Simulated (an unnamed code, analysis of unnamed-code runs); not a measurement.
# A hop of Na in NaS (P6_3/mmc), charge −1, part 2 of 2

Wanted: path and barrier of a jump of Na in NaS (P6_3/mmc) at charge −1. The case: V_Na hop (4.5 Å), in a cell of 32 host atoms with 1 Na taken out.

unnamed code; plane-wave PAW DFT, PBEsol; nudged elastic band between two relaxed defect structures at fixed charge in a uniform background.

So far, barrier forward (eV): step 4 (nudged elastic band, charge −1) 1.22.

**5. Single point at the top of the path, PBEsol**

A single point at the top of the band gives the levels near the gap and the populations there.

This step: plane-wave PAW DFT, PBEsol; single point of a defect supercell on a structure of the PBEsol path.

Input file qm1.top.probe/input.yaml:

```yaml
crystal:
  lattice:
    - [8.91764405, 0.0, 0.0]
    - [-4.45882202, 7.72290629, 0.0]
    - [0.0, 0.0, 10.06536412]
  atoms:
    - { symbol: Na, position: [-0.00028993, -0.00081803, 0.00342061] }
    - { symbol: Na, position: [0.00702661, 0.0114461, 0.50500203] }
[... 4 atom lines left out ...]
    - { symbol: S, position: [0.35552165, 0.18739487, 0.36345019] }
[... 2 atom lines left out ...]
    - { symbol: Na, position: [-0.28401162, 0.42822491, 0.46003009] }
[... 2 atom lines left out ...]
    - { symbol: S, position: [0.15700248, 0.82453808, 0.63947205] }
[... 4 atom lines left out ...]
    - { symbol: Na, position: [0.49250223, -0.01325268, 0.50500191] }
    - { symbol: Na, position: [0.66526222, 0.33042175, 0.1883855] }
[... 1 atom line left out ...]
    - { symbol: S, position: [0.64492163, 0.28259245, 0.68421086] }
[... 1 atom line left out ...]
    - { symbol: S, position: [0.83000718, 0.18792505, 0.36346127] }
[... 3 atom lines left out ...]
    - { symbol: Na, position: [0.8254879, 0.65145379, 0.75128799] }
    - { symbol: S, position: [0.66818932, 0.82337054, 0.63807111] }
    - { symbol: S, position: [0.83685643, 0.67377608, 0.12832718] }
    - { symbol: S, position: [0.85714988, 0.71987667, 0.3387086] }
    - { symbol: S, position: [0.6641846, 0.829768, 0.85291441] }
total_charge: -1
basis:
  ecutwfc: 420
  xc_grid: 2
hamiltonian:
  xc: pbesol
kpoints:
  mp_grid: { grid: [1, 1, 1], shift: [0.25, 0.25, 0.25] }
scf:
  occupations: { method: fixed }
  max_iter: 60
output:
  forces: true
  eigenvalues: true
  eigenstates: { localisation: true }
  populations: true
  write_density: true
  write_potential: true
  volumetric_format: npy
  elf: true
checkpoint:
  write: "../qm1.top.probe.run"
  compress: false
  write_wavefunctions: false
  write_every: 100000
```

Started as:

```console
$ dft run input.yaml --threads 4 --pin off --max-ram 7536MiB --backend cpu --events-out ev --progress --plain --runs-dir out
```

The job ended after 6.2 s (4 threads of Arm Neoverse V2, shared host; peak memory 0.84 GiB; 23 s of CPU time).

Numbers from this step:

* free energy: -36316.4466 eV

States next to the filling edge at the first k-point, on the run's own zero (eigenstates.tsv). The participation number counts the atoms that a state is spread over, of 31; bands count from 0.

```
spin  band  energy (eV)  occupation  participation  largest share on  share
both   110        3.001        2.00           15.9                S5   0.13
both   111        3.094        2.00           12.3               S13   0.14
both   112        3.239        2.00           16.9                S5   0.10
both   113        3.341        2.00           15.3               S28   0.13
both   114        3.411        2.00           15.5                S5   0.15
both   115        3.532        2.00           13.0               S15   0.16
both   116        5.325        0.00           11.3               S24   0.17
both   117        5.521        0.00           15.5               S29   0.11
both   118        5.705        0.00           15.8               S23   0.10
both   119        6.003        0.00           14.8               S13   0.11
both   120        6.103        0.00           17.8                S5   0.08
```

Under PBEsol at one point at (¼, ¼, ¼), the highest filled state is spread over 13 of 31 atoms, and the lowest empty one, 1.79 eV above it, is spread over 11 of 31 atoms.

Valence electrons by atom (Löwdin), nearest atoms first, with the excess over far atoms of the same element, which can also hold differences between inequivalent host sites (the log counts sites from 0):

```
atom  distance from the centre (Å)  electrons  excess
Na10                          0.69      8.358   0.011
 S30                          2.35      6.608   0.005
 S21                          2.50      6.625   0.022
Na27                          2.79      8.308  -0.038
Na19                          3.40      8.328  -0.019
 S23                          3.48      6.598  -0.005
  S7                          3.50      6.597  -0.006
 S28                          3.59      6.589  -0.014
```

Electrostatic potential energy in the ab plane at fractional z = 0.500, through the centre, with atoms of Na within 0.45 Å of it. With pseudopotentials it is smooth inside the atoms' cores, unlike the true potential.

Ten even steps from '0' (-31 eV) to '9' (9 eV), each cell a mean:
```
0489999998400068999998730
6899999998412589999998764
8999999998767899999999888
9999999998889999999999989
9999999999999999999999999
9999999999999999999999999
9999999999999999999999999
9999999999999999999999999
9999999999999999999999999
9999999999999999999999999
9999999999999999988888999
9999999999999999876578999
9999999999999998731278999
9999999999999998500378999
9999999999999987412689999
9999999999999987667899999
9999999999999988888999999
9999999999999998899999999
9999999999999999999999999
9989999999999999999999999
8788999999998888999999999
5458899999987678899999987
0037999999863137899999973
0058999998710028999999840
```
Columns run along a (8.9 Å; values clipped at the 3rd and 97th percentile), rows up along b (8.9 Å). Atoms in or near the plane, at fractional coordinates: Na at (0.01, 0.01), Na at (0.72, 0.43), Na at (0.49, 0.99).

Valence density in the ab plane at fractional z = 0.500, through the centre, with atoms of Na within 0.45 Å of it. It is the smooth field of the valence electrons, not physical close to the nuclei.

Ten steps, logarithmic in the rise over the least value, from '_' (0 e/Å³) to '@' (18 e/Å³), each cell a mean:
```
%%++..______________==%%@@%%--______________..++%%
--..______________..==##**==________________..--==
____________________::::::____________________....
__________________________________________________
__________________________________________________
__________________________________________________
__________________________________________________
__________________________________________________
__________________________________________________
__________________________________________________
__________________________________________________
__________________________________..----..________
________________________________..++**++::________
________________________________==####++..________
______________________________..==**++::__________
______________________________..::::..____________
__________________________________________________
__________________________________________________
__________________________________________________
__________________________________________________
__....____________________________________________
==++--..________________..::::__________________..
%%%%++..______________::****==..______________..++
@@%%==______________::##@@@@++..______________==%%
```
Columns run along a (8.9 Å), rows up along b (8.9 Å). Atoms in or near the plane, at fractional coordinates: Na at (0.01, 0.01), Na at (0.72, 0.43), Na at (0.49, 0.99).

ELF in the ab plane at fractional z = 0.500, through the centre, with atoms of Na within 0.45 Å of it. It is the smooth field of the valence electrons, not physical close to the nuclei.

Ten even steps from '0' (0.01) to '9' (0.59), each cell a mean:
```
9810111100885960011110299
6101222101899600233210178
0023443100353002444310011
0134443100000024444210000
0234431111110124443100000
1233311122210123331001110
0122101233210123210011110
0111001333210011100122210
0000012333100000001222100
0000012221000000000000000
0000001110000000000100000
0000000000000000026730000
0000000000000000389950000
0000111100000001799920000
0011222100000002898400000
0012321000121001452001111
0122221012331000000012321
0122210134431000000134431
0111101344431000001345431
0000013455421000012455531
0110014554310000013455410
7871013433102440013443102
8982011211049992011211029
4870000000496791000000178
```
Columns run along a (8.9 Å), rows up along b (8.9 Å). Atoms in or near the plane, at fractional coordinates: Na at (0.01, 0.01), Na at (0.72, 0.43), Na at (0.49, 0.99).

The distance between the highest filled and the lowest empty level goes from 1.93 eV at the start to 1.79 eV at the top.

**6. What came out**

```yaml
barrier_forward: 1.22 eV
barrier_backward: 1.22 eV
end_less_start: 0.00 eV
hop_length: 4.46 Å
band_iterations_as_the_log_counts_them: 9
```

In words: The top of the band lies 1.22 eV above the start and 1.22 eV above the end, which are alike in energy and neighbours. With an assumed prefactor of 1e13 per second it gives one hop a second along this one path at about 470 K; whether such hops link up through the crystal wasn't checked. At the top Na10 stands 2.52 Å from its nearest S, 0.40 Å closer than at the start. No image-charge correction is applied; it largely cancels along a path if the charge stays localised alike. What this leaves open: one k-point off the zone centre stands for the whole zone; periodic copies of the defect are only 8.9 Å apart.

[Logs are printed without paths, hosts, clocks, repeated set-up lines and the standing remarks that a program may print on its own settings, such as how far it seeks lower states.]

[Hosts, paths, dates, database ids (printed as entryN), source tags and the programs' standing remarks are cut or masked in the printed files.]
